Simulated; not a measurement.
Records of electronic-structure calculations.

```xyz
5
Lattice="4.499 0.000 0.000 -2.249 3.896 0.000 0.000 0.000 7.116" Properties=species:S:1:pos:R:3 pbc="T T T" subject="Quasi-harmonic thermodynamics of Mg3Sb2 (P-3m1)" method="DFT LDA, scalar-relativistic, plane waves, PAW; PAW set soft_1" program="unnamed code" settings_of_one_run="cutoff 550 eV, 10×10×6 k-mesh, Gaussian occupations, smearing width 0.01 eV, search for lower states off, highest temperature 800 K, menu sort converge, 2×2×1 q-mesh, PAW set soft 1" cost="5 runs, 48 min in all on 8 threads of Arm Neoverse V2, shared host (the runs of this entry)" notes="The database entry behind the starting cell differs from later determinations by our own check (about 0.5 % long). The program’s warnings: thermal expansion settings. Between 298.15 and 800 K the bulk modulus falls by 33 % and the Grüneisen parameter grows; in this range the quasi-harmonic approximation, which lacks anharmonicity at fixed volume, tends to overshoot. The program warned that the phonons of some cells were interpolated without the dipole term." settings_of_these_figures="LDA, 550 eV, k 10×10×6, q 2×2×1" volume_expansion_coefficient_at_298_k="59.28 1e-6/K" c_p_at_298_k="24.37 J/mol-atom/K" entropy_at_298_k="37.66 J/mol-atom/K" isothermal_bulk_modulus_at_298_k="42.44 GPa" grueneisen_parameter_at_298_k="1.624" volume_at_298_k="25.40 Å³/atom" principal_linear_expansion_coefficients_at_298_k="17.66, 17.66, 23.97 1e-6/K"
Mg    0.000    2.597    4.499
Mg    2.249    1.299    2.617
Mg    0.000    0.000    0.000
Sb    0.000    2.597    1.598
Sb    2.249    1.299    5.518
```

[Logs are printed without paths, hosts, clocks, repeated set-up lines and the standing remarks that a program may print on its own settings, such as how far it seeks lower states.]

[Hosts, paths, dates, database ids (printed as entryN), source tags and the programs' standing remarks are cut or masked in the printed files.]

[A step with changed settings may run another functional than the one named; its input shows which.]
